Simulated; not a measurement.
## VAu4: which magnetic order is lowest

Aim: find out whether VAu4 carries moments, and which collinear order costs least.

Program: an electronic-structure code. Level of theory: PBE; plane-wave spin-polarised DFT, collinear, default PAW files, self-consistent single point. Results are calculated unless marked as measured.

In doubt: couplings from runs with rigid moments are approximate, which bears on exchange couplings and what follows from them.

### 1. Set-up

Symmetry: I4/m, No. 87, tetragonal system. The conventional cell has a = 6.491 Å, b = 6.491 Å, c = 4.030 Å, α = 90.00°, β = 90.00°, γ = 90.00°. V has 12 Au at 2.86 to 2.90 Å nearest. Nearest to Au lie 9 Au at 2.83 to 2.98 Å and 3 V at 2.86 to 2.90 Å. Farther neighbours are not listed.

### 2. Run 1 (ferro +)

The first start has every moment pointing the same way.

Contents of input.yaml:

```yaml
crystal:
  lattice:
    - [-3.2455251747, 3.2455251747, 2.01502802]
    - [3.2455251747, -3.2455251747, 2.01502802]
    - [3.2455251747, 3.2455251747, -2.01502802]
  atoms:
    - { symbol: V, position: [0.0, 0.0, 0.0], spin: 1.5 }
    - { symbol: Au, position: [0.60341642, 0.20474355, 0.80815997] }
    - { symbol: Au, position: [0.39658358, 0.79525645, 0.19184003] }
    - { symbol: Au, position: [0.20474355, 0.39658358, 0.60132713] }
    - { symbol: Au, position: [0.79525645, 0.60341642, 0.39867287] }
magnetization:
  spin_polarized: true
kpoints:
  mp_grid: { grid: [14, 14, 14] }
hamiltonian:
  xc: pbe
scf:
  occupations: { method: fermi_dirac, width: 0.1 }
  lower_state_search: "off"
checkpoint:
  write: ground.run
  compress: false
  write_wavefunctions: false
  write_every: 100000
```

On the command line:

```bash
> dft run input.yaml --threads 4 --pin off --max-ram 8192MiB --backend cpu --events-out ev --progress --plain --runs-dir out
```

Numbers of over 12 decimals in the logs are rounded to 6 here.

Log:

```text
Engine: dft, aarch64-unknown-linux-gnu
Pseudopotentials: kind: paw
Pseudopotential: V, paw, valence charge 13, recommended cutoff 420 eV (normal), V.paw
Pseudopotential: Au, paw, valence charge 19, recommended cutoff 420 eV (normal), Au.paw
Functional definition: PBE
  parameter kappa = 0.804
  parameter beta = 0.066725
  exchange = pbe_x(kappa = kappa, mu = beta*pi^2/3)
  correlation = pbe_c(beta = beta)
Crystal: 5 atoms, lattice volume = 84.901 Å³
Basis set: ecut = 420 eV, 1671 PW (Γ)
Bands: 55, of which v1, the nominal top of the filled ones, is band 45 counted from 1 (44 counted from 0)
Symmetry: 8 space group operations
Space group: I4/m (ITA 87), of the structure as read, at distance tolerance 4.4e-5 Å
Magnetic group: BNS 87.75 (UNI 735), of the structure as read, at distance tolerance 4.4e-5 Å
k-points: 376 of 2744
Non-local potential: V, projectors of the file, l = 0: 3, l = 1: 2, l = 2: 3, l = 3: 1
Non-local potential: Au, projectors of the file, l = 0: 3, l = 1: 2, l = 2: 2, l = 3: 1
PAW form: soft (Blöchl's): semilocal exchange-correlation on the pseudo side does not see the compensation charge
PAW one-centre angular grid: V, 590 points (default); XC on 64 Gauss nodes
PAW one-centre angular grid: Au, 590 points (default); XC on 64 Gauss nodes
Initial density: superposition of atomic densities (chi_scale 0.1, normalization cell, long waves kept (reshape's long-wave potential 0.00 eV rms))
Starting moments: Σ|m| = 1.5 μB on 1 of 5 sites
Initial wavefunctions: pseudopotential atomic-orbital guess
Functional: x = pbe(κ = 0.804, μ = 0.219515), c = pbe(β = 0.066725)
SCF iter   1: F=—  HF=-55530.092752 eV  |F-HF|=—  |Δ(HF+E_count)|=         —  Δρ=2.71e-1 (↑2.07e-1 ↓2.71e-1)  dr2=3.41e2  dr2_m=9.49e-1  M=0.574 μB ∫|m|=0.612 μB  β_m=0.30  ethr=3.10e-3  ⟨swp⟩=4.8  Hψ=124559  notcnv=0  defer=368
preconditioner: auto → Kerker (q_TF=auto, 2.750 Å⁻¹)  [metal: Δε(μ)=0.001 eV  Ē_g=7.526 eV  σ=0.100 eV  W_gap=0.00  n_scr=36 (ndim 8)  ℏωp=28.2 eV  f_vac=0.000  D(μ)=8.25/eV (n_scr^D=102)]
spin=Collinear: Kerker preconditioning applied to the charge; magnetization (m = ρ↑ − ρ↓) channel mixes plain (no charge-response kernel on spin).
SCF iter   2: F=—  HF=-55516.847854 eV  |F-HF|=—  |Δ(HF+E_count)|=    1.32e1  Δρ=1.39e-1 (↑1.39e-1 ↓7.68e-2)  dr2=4.17e1  dr2_m=8.08e-1  M=0.296 μB ∫|m|=0.312 μB  β_m=0.30  ethr=3.10e-3  ⟨swp⟩=4.0  Hψ=96764  notcnv=0  defer=1316
SCF iter   3: F=—  HF=-55511.246221 eV  |F-HF|=—  |Δ(HF+E_count)|=    5.60e0  Δρ=6.15e-2 (↑6.15e-2 ↓4.59e-2)  dr2=8.88e0  dr2_m=5.91e-2  M=0.832 μB ∫|m|=0.845 μB  β_m=0.30  ethr=3.10e-3  ⟨swp⟩=3.3  Hψ=90213  notcnv=0  defer=1054
SCF iter   4: F=—  HF=-55514.443120 eV  |F-HF|=—  |Δ(HF+E_count)|=    3.20e0  Δρ=1.58e-1 (↑1.58e-1 ↓1.01e-1)  dr2=8.51e1  dr2_m=7.40e-1  M=1.891 μB ∫|m|=1.928 μB  β_m=1.00  ethr=3.10e-3  ⟨swp⟩=3.7  Hψ=98364  notcnv=0  defer=1033
SCF iter   5: F=—  HF=-55509.818830 eV  |F-HF|=—  |Δ(HF+E_count)|=    4.62e0  Δρ=2.27e-2 (↑2.27e-2 ↓1.60e-2)  dr2=1.18e0  dr2_m=3.42e-2  M=1.400 μB ∫|m|=1.491 μB  β_m=1.00  ethr=3.10e-3  ⟨swp⟩=3.0  Hψ=89513  notcnv=0  defer=1438
SCF iter   6: F=—  HF=-55509.766620 eV  |F-HF|=—  |Δ(HF+E_count)|=   5.22e-2  Δρ=1.15e-2 (↑7.45e-3 ↓1.15e-2)  dr2=1.43e-1  dr2_m=4.59e-2  M=1.600 μB ∫|m|=1.733 μB  β_m=1.00  ethr=1.32e-3  ⟨swp⟩=2.3  Hψ=67683  notcnv=0  defer=1113
SCF iter   7: F=—  HF=-55509.760376 eV  |F-HF|=—  |Δ(HF+E_count)|=   6.24e-3  Δρ=6.00e-3 (↑2.26e-3 ↓6.00e-3)  dr2=4.77e-2  dr2_m=6.80e-3  M=1.683 μB ∫|m|=1.848 μB  β_m=1.00  ethr=1.61e-4  ⟨swp⟩=2.5  Hψ=70335  notcnv=0  defer=1131
SCF iter   8: F=—  HF=-55509.773179 eV  |F-HF|=—  |Δ(HF+E_count)|=   1.28e-2  Δρ=4.58e-3 (↑4.58e-3 ↓3.06e-3)  dr2=7.24e-3  dr2_m=1.07e-2  M=1.784 μB ∫|m|=1.969 μB  β_m=1.00  ethr=5.36e-5  ⟨swp⟩=1.5  Hψ=41470  notcnv=0  defer=1131
SCF iter   9: F=—  HF=-55509.785627 eV  |F-HF|=—  |Δ(HF+E_count)|=   1.24e-2  Δρ=4.40e-3 (↑4.40e-3 ↓9.83e-4)  dr2=1.89e-2  dr2_m=5.08e-3  M=1.851 μB ∫|m|=2.052 μB  β_m=1.00  ethr=8.13e-6  ⟨swp⟩=2.2  Hψ=65138  notcnv=0  defer=1131
SCF iter  10: F=—  HF=-55509.794868 eV  |F-HF|=—  |Δ(HF+E_count)|=   9.24e-3  Δρ=1.48e-3 (↑1.48e-3 ↓5.25e-4)  dr2=1.40e-3  dr2_m=6.79e-4  M=1.871 μB ∫|m|=2.082 μB  β_m=0.30  ethr=8.13e-6  ⟨swp⟩=1.8  Hψ=45917  notcnv=0  defer=1128
Mixer restart at iter 10: flushing history
spin-set hold released at iteration 10 (site moments contracting): the magnetisation degrees of freedom join the quasi-Newton model from the next iteration; the mixer history was flushed
SCF iter  11: F=—  HF=-55509.804900 eV  |F-HF|=—  |Δ(HF+E_count)|=   1.00e-2  Δρ=1.43e-3 (↑1.43e-3 ↓9.76e-4)  dr2=3.31e-4  dr2_m=1.02e-3  M=1.884 μB ∫|m|=2.098 μB  β_m=0.65  ethr=1.58e-6  ⟨swp⟩=2.0  Hψ=56373  notcnv=0  defer=1126
SCF iter  12: F=—  HF=-55509.818480 eV  |F-HF|=—  |Δ(HF+E_count)|=   1.36e-2  Δρ=3.35e-3 (↑3.35e-3 ↓7.77e-4)  dr2=8.37e-3  dr2_m=3.17e-3  M=1.962 μB ∫|m|=2.190 μB  β_m=0.75  ethr=3.72e-7  ⟨swp⟩=2.7  Hψ=74591  notcnv=0  defer=1125
SCF iter  13: F=—  HF=-55509.818173 eV  |F-HF|=—  |Δ(HF+E_count)|=   3.07e-4  Δρ=7.35e-4 (↑5.47e-4 ↓7.35e-4)  dr2=1.69e-4  dr2_m=2.77e-4  M=1.956 μB ∫|m|=2.188 μB  β_m=0.87  ethr=3.72e-7  ⟨swp⟩=2.4  Hψ=73431  notcnv=0  defer=1125
SCF iter  14: F=—  HF=-55509.818380 eV  |F-HF|=—  |Δ(HF+E_count)|=   2.07e-4  Δρ=1.39e-4 (↑1.39e-4 ↓1.07e-4)  dr2=4.26e-6  dr2_m=9.81e-6  M=1.968 μB ∫|m|=2.203 μB  β_m=0.94  ethr=1.90e-7  ⟨swp⟩=2.0  Hψ=71790  notcnv=0  defer=1125
SCF iter  15: F=—  HF=-55509.818385 eV  |F-HF|=—  |Δ(HF+E_count)|=   4.62e-6  Δρ=4.26e-5 (↑4.26e-5 ↓1.42e-5)  dr2=1.06e-6  dr2_m=3.85e-7  M=1.971 μB ∫|m|=2.207 μB  β_m=0.97  ethr=4.79e-9  ⟨swp⟩=2.0  Hψ=72043  notcnv=0  defer=1125
SCF iter  16: F=—  HF=-55509.818386 eV  |F-HF|=—  |Δ(HF+E_count)|=   1.50e-6  Δρ=2.50e-5 (↑2.50e-5 ↓3.11e-6)  dr2=2.60e-7  dr2_m=1.12e-7  M=1.972 μB ∫|m|=2.208 μB  β_m=0.91  ethr=1.19e-9  ⟨swp⟩=2.0  Hψ=71104  notcnv=0  defer=1125
iter 17 did not close the SCF: its close was put off for a magnetic moment that had not settled (scf_convergence_deferred on its scf_iter line)
SCF iter  17: F=-55509.818386 eV  HF=-55509.818386 eV  |F-HF|=6.84e-8  |Δ(HF+E_count)|=   9.77e-8  Δρ=7.97e-6 (↑7.97e-6 ↓3.36e-6)  dr2=9.69e-8  dr2_m=1.11e-8  M=1.972 μB ∫|m|=2.208 μB  β_m=0.96  ethr=1.12e-10  ⟨swp⟩=2.9  Hψ=77782  notcnv=0
SCF iter  18: F=-55509.818386 eV  HF=-55509.818386 eV  |F-HF|=7.42e-10  |Δ(HF+E_count)|=   1.42e-8  Δρ=1.31e-6 (↑1.31e-6 ↓5.88e-7)  dr2=1.95e-9  dr2_m=2.58e-10  M=1.972 μB ∫|m|=2.208 μB  ethr=1.09e-10  ⟨swp⟩=1.0  Hψ=110367  notcnv=0
SCF 1 converged in 18 iterations: F = -55509.818386 eV  dr2 = 1.95e-9
  greatest PAW one-centre occupation: 1.000 electrons in one spin orbital (limit 2), on the Au atom at site 4 (counted from 0), in its partial waves of l = 0
SCF converged after 18 iterations
Magnetization: 1.9715 μB (45.4858 up, 43.5142 down)
Absolute magnetization: 2.2193 μB (∫|ρ↑−ρ↓|, with the PAW one-centre terms)
Spin contamination: 0.1166 ħ² per cell (⟨S²⟩ above its minimum at these occupations)
Per-site moments (μB) at R_I (Å): [(1.870071, 1.180069), (-0.00204975, 1.168678), (-0.00204975, 1.168678), (-0.00204975, 1.168678), (-0.00204975, 1.168678)]
Free energy (F): -55509.818386 eV
Harris-Foulkes:  -55509.818386 eV  (|F-HF|=7.42e-10)
Internal energy: -55509.673399 eV  (E = F + TS)
E sigma→0 (E₀):  -55509.745893 eV
Entropy (-TS):   -0.144988 eV (-28.998 meV/atom)
Fermi energy:    19.417861 eV
--- Per-component energies (eV) ---
  E_band       = -1058.759246
  E_kinetic    = 2750.467966
  E_local      = -8039.433287  (includes V_loc(G=0)·N_el)
  E_nonlocal   = 249.665439
  E_hartree    = 3444.539119
  E_xc         = -1042.445035
  E_vxc        = -1266.273482  (∫ρ·V_xc dr)
  E_paw        = -39938.407619  (= ΣΔE_a)
  E_vpaw       = -1642.271093  (= ΣTr[D̂ρ^β])
  E_aug_tail   = 0.006166  (compensation charges beyond the density's cutoff)
  E_ewald      = -12934.066148
  E_smearing   = -0.144988  (= −TS)
  E_closure    = 0.000000  (closes the sum)
  Σ components = -55509.818386   (vs F -55509.818386, Δ=0.00e0)
```

Elapsed: 87 s, on 4 threads of Arm Neoverse V1, shared host; peak memory 2.1 GiB.

The column dr2 measures how far the density is from self-consistency, as an energy; F and HF (Harris–Foulkes) agree once it is small.

Site moment by atom:

| atom | site moment (μB) |
| --- | --- |
| V1 | 1.87 |
| Au2 | 0.00 |
| Au3 | 0.00 |
| Au4 | 0.00 |
| Au5 | 0.00 |

The run ends ferromagnetic, with moments up to 1.87 μB.

### 3. Run 2 (antiferro q=(0,1/2,0) +−)

Wavevectors q are in fractions of the reciprocal vectors of the first cell as typed.

Opposed moments come next; the k mesh has the same density, so that energies compare.

The cell is doubled to 10 atoms to hold this order.

input.yaml, the sections that differ from step 2:

```yaml
crystal:
  lattice:
    - [-3.2455251747, 3.2455251747, 2.01502802]
    - [6.4910503494, -6.4910503494, 4.03005604]
    - [3.2455251747, 3.2455251747, -2.01502802]
  atoms:
    - { symbol: V, position: [0.0, 0.0, 0.0], spin: 1.5 }
    - { symbol: V, position: [0.0, 0.5, 0.0], spin: -1.5 }
    - { symbol: Au, position: [0.60341642, 0.102371775, 0.80815997] }
    - { symbol: Au, position: [0.60341642, 0.602371775, 0.80815997] }
    - { symbol: Au, position: [0.39658358, 0.397628225, 0.19184003] }
    - { symbol: Au, position: [0.39658358, 0.897628225, 0.19184003] }
    - { symbol: Au, position: [0.20474355, 0.19829179, 0.60132713] }
    - { symbol: Au, position: [0.20474355, 0.69829179, 0.60132713] }
    - { symbol: Au, position: [0.79525645, 0.30170821, 0.39867287] }
    - { symbol: Au, position: [0.79525645, 0.80170821, 0.39867287] }
kpoints:
  mp_grid: { grid: [14, 7, 14] }
# magnetization, hamiltonian, scf, checkpoint: as in step 2
```

Log:

```text
Engine: dft, aarch64-unknown-linux-gnu
Pseudopotentials: kind: paw
Pseudopotential: V, paw, valence charge 13, recommended cutoff 420 eV (normal), V.paw
Pseudopotential: Au, paw, valence charge 19, recommended cutoff 420 eV (normal), Au.paw
Functional definition: PBE
  parameter kappa = 0.804
  parameter beta = 0.066725
  exchange = pbe_x(kappa = kappa, mu = beta*pi^2/3)
  correlation = pbe_c(beta = beta)
name one with --spill-dir DIR, on a local disk that has 1.48 GiB free on top of a fifth of its size, which is kept free (a 1 TiB disk: 206.28 GiB free)
with nothing else changed it takes a maximum of at least 8.73 GiB, with nothing to spare, and 9.60 GiB leaves up to a tenth: --max-ram 9.60GiB where that set the maximum, else more of the term that did, and with no share typed, where 9.60 GiB is over 0.88 of the host's memory or its container's limit, a share of 0.88 or more that holds the maximum too (--max-ram-frac F), where one does; The budget is ten elevenths of [...]
```

The job ended after 2.1 s (4 threads; peak memory 0.33 GiB).

The program refused the input before any cycle.

### 4. Order 3, typed as antiferro q=(1/2,1/2,1/2) +−

The density is converged from the given moments; the state reached depends on that start.

The cell is doubled to 10 atoms to hold this order.

input.yaml, the sections that differ from step 3:

```yaml
crystal:
  lattice:
    - [-6.4910503494, 6.4910503494, 4.03005604]
    - [0.0, 0.0, 4.03005604]
    - [0.0, 6.4910503494, 0.0]
  atoms:
    - { symbol: V, position: [0.0, 0.0, 0.0], spin: 1.5 }
    - { symbol: V, position: [0.5, 0.0, 0.0], spin: -1.5 }
    - { symbol: Au, position: [0.79525645, 0.20474355, 0.80815997] }
    - { symbol: Au, position: [0.29525645, 0.20474355, 0.80815997] }
    - { symbol: Au, position: [0.70474355, 0.79525645, 0.19184003] }
    - { symbol: Au, position: [0.20474355, 0.79525645, 0.19184003] }
    - { symbol: Au, position: [0.60341642, 0.39658358, 0.60132713] }
    - { symbol: Au, position: [0.10341642, 0.39658358, 0.60132713] }
    - { symbol: Au, position: [0.89658358, 0.60341642, 0.39867287] }
    - { symbol: Au, position: [0.39658358, 0.60341642, 0.39867287] }
kpoints:
  mp_grid: { grid: [7, 14, 14] }
# magnetization, hamiltonian, scf, checkpoint: as in step 3
```

Log:

```text
[...]
Crystal: 10 atoms, lattice volume = 169.801 Å³
Basis set: ecut = 420 eV, 3313 PW (Γ)
Bands: 109, of which v1, the nominal top of the filled ones, is band 89 counted from 1 (88 counted from 0)
Symmetry: 8 space group operations
[...]
k-points: 204 of 1372
[...]
Starting moments: Σ|m| = 3 μB on 2 of 10 sites
[...]
Per-site moments (μB) at R_I (Å): [(2.139092, 1.180069), (-2.139092, 1.180069), (-0.020967, 1.168678), (0.020967, 1.168678), (0.020967, 1.168678), (-0.020967, 1.168678), (-0.020967, 1.168678), (0.020967, 1.168678), (0.020967, 1.168678), (-0.020967, 1.168678)]
Free energy (F): -111019.794594 eV
[...]
Internal energy: -111019.536727 eV  (E = F + TS)
E sigma→0 (E₀):  -111019.665661 eV
Entropy (-TS):   -0.257867 eV (-25.787 meV/atom)
Fermi energy:    19.469082 eV
[...]
[key lines of the parts left out:]
SCF converged after 17 iterations
Magnetization: 0.0000 μB (89.0000 up, 89.0000 down)
```

Elapsed: 1.9 min, on 4 threads; peak memory 3.7 GiB.

Site moment by atom:

| atom | site moment (μB) |
| --- | --- |
| V1 | 2.14 |
| V2 | -2.14 |
| Au3 | -0.02 |
| Au4 | 0.02 |
| Au5 | 0.02 |
| Au6 | -0.02 |
| Au7 | -0.02 |
| Au8 | 0.02 |
| Au9 | 0.02 |
| Au10 | -0.02 |

The run ends antiferromagnetic, with moments up to 2.14 μB, 15.8 meV an atom below the first run in free energy.

### 5. Run 4 (antiferro q=(0,0,1/2) +−)

A self-consistent run from these starting moments shows which magnetic state they lead to.

This order needs a doubled cell of 10 atoms.

This run holds the same structure in another cell (a 10.025 → 5.013 Å, b 4.030 → 5.013 Å, c 6.491 → 10.025 Å, α 90.0 → 99.3°, β 49.6 → 99.3°, γ 66.3 → 132.6°).

input.yaml, the sections that differ from step 4:

```yaml
crystal:
  lattice:
    - [-3.2455251747, 3.2455251747, 2.01502802]
    - [3.2455251747, -3.2455251747, 2.01502802]
    - [6.4910503494, 6.4910503494, -4.03005604]
  atoms:
    - { symbol: V, position: [0.0, 0.0, 0.0], spin: 1.5 }
    - { symbol: V, position: [0.0, 0.0, 0.5], spin: -1.5 }
    - { symbol: Au, position: [0.60341642, 0.20474355, 0.404079985] }
    - { symbol: Au, position: [0.60341642, 0.20474355, 0.904079985] }
    - { symbol: Au, position: [0.39658358, 0.79525645, 0.095920015] }
    - { symbol: Au, position: [0.39658358, 0.79525645, 0.595920015] }
    - { symbol: Au, position: [0.20474355, 0.39658358, 0.300663565] }
    - { symbol: Au, position: [0.20474355, 0.39658358, 0.800663565] }
    - { symbol: Au, position: [0.79525645, 0.60341642, 0.199336435] }
    - { symbol: Au, position: [0.79525645, 0.60341642, 0.699336435] }
kpoints:
  mp_grid: { grid: [14, 14, 7] }
# magnetization, hamiltonian, scf, checkpoint: as in step 4
```

Log:

```text
[...]
Crystal: 10 atoms, lattice volume = 169.801 Å³
Basis set: ecut = 420 eV, 3339 PW (Γ)
Bands: 109, of which v1, the nominal top of the filled ones, is band 89 counted from 1 (88 counted from 0)
Symmetry: 4 space group operations
[...]
k-points: 372 of 1372
[...]
Starting moments: Σ|m| = 3 μB on 2 of 10 sites
[...]
Free energy (F): -111019.733387 eV
[...]
Internal energy: -111019.461148 eV  (E = F + TS)
E sigma→0 (E₀):  -111019.597268 eV
Entropy (-TS):   -0.272239 eV (-27.224 meV/atom)
Fermi energy:    19.461154 eV
[...]
[key lines of the parts left out:]
SCF converged after 19 iterations
Magnetization: 0.0000 μB (89.0000 up, 89.0000 down)
```

It took 3.3 min on 4 threads; peak memory 6.2 GiB.

The run ends antiferromagnetic, with moments up to 2.08 μB, 9.66 meV an atom below the first run in free energy.

### 6. Energies of the orders

Lowest of the starts tried; no proof of the ground state. Ranking, by row:

| typed order | final state | order kept | energy over the lowest (meV an atom) | energy (meV a magnetic atom) | largest moment (μB) | net moment (μB a cell) | atoms |
| --- | --- | --- | --- | --- | --- | --- | --- |
| antiferro q=(1/2,1/2,1/2) +- | antiferromagnetic | yes | 0 | 0 | 2.139 | 0 | 10 |
| antiferro q=(0,0,1/2) +- | antiferromagnetic | yes | 6.121 | 30.6 | 2.081 | 0 | 10 |
| ferro + | ferromagnetic | yes | 15.78 | 78.91 | 1.87 | 1.972 | 5 |

### 7. Against a Heisenberg model

Couplings from a run on the lowest state (rigid moments), the nearest shells, then any above a tenth of the largest J:

| pair | distance (Å) | mean J (meV) | range within the shell (meV) |
| --- | --- | --- | --- |
| V–V | 4.03 | 4.23 | 0 |
| V–V | 5.01 | -2.97 | 0 |
| V–V | 6.49 | 0.479 | 0 |
| V–V | 7.59 | -0.871 | 0 |
| V–V | 7.64 | -0.410 | 0 |
| V–V | 8.06 | -1.78 | 0 |
| V–V | 9.18 | -0.104 | 0 |
| V–V | 10.03 | 0.193 | 0 |
| V–V | 10.35 | -0.449 | 0 |

With E = −Σ J e·e over ordered pairs, summed pair by pair out to 11.07 Å, the orders cost (meV a magnetic atom):

| typed order | self-consistent | from the couplings |
| --- | --- | --- |
| antiferro q=(1/2,1/2,1/2) +- | 0.0 | 0.0 |
| antiferro q=(0,0,1/2) +- | 30.6 | 23.7 |
| ferro + | 78.9 | 67.2 |

### 8. What came out

```yaml
lowest_state_found: antiferromagnetic (typed antiferro q=(1/2,1/2,1/2) +−)
largest_site_moment_in_that_state: 2.14 μB
net_moment_a_cell_in_that_state: 0 μB
next_state: antiferromagnetic, 30.6 meV a magnetic atom higher
```

In words: Of the runs that finished, the antiferromagnetic state from the start «antiferro q=(1/2,1/2,1/2) +−» lies lowest, with moments up to 2.14 μB, 31 meV a magnetic atom below the next, another antiferromagnetic state. The couplings rank the orders as the self-consistent runs do; the largest miss is 11.7 meV, on an order at 78.9 meV. Not in the ranking, since the run did not finish: «antiferro q=(0,1/2,0) +−».

To bear in mind: Only free energies at a smearing of 0.1 eV are compared; with states at the Fermi level the differences shift at zero width. Only 3 distinct collinear end states were compared; further patterns, canted and longer-period orders are not in the ranking. The cell is a computed entry of a database, at its computed volume; whether it is the phase that this substance takes at low temperature was not checked, so the results belong to this structure alone. The program's own search for lower states was off in the run that this rests on.

[Logs and program files are shortened in this print: banners, set-up blocks, solver, clock and traceback lines can be left out without a mark of their own.]

[Logs are printed without paths, hosts, clocks, repeated set-up lines and the standing remarks that a program may print on its own settings, such as how far it seeks lower states.]

[Hosts, paths, dates, database ids (printed as entryN), source tags and the programs' standing remarks are cut or masked in the printed files.]

[Where a cell is said to come from a database of computed structures, the database is the Materials Project.]
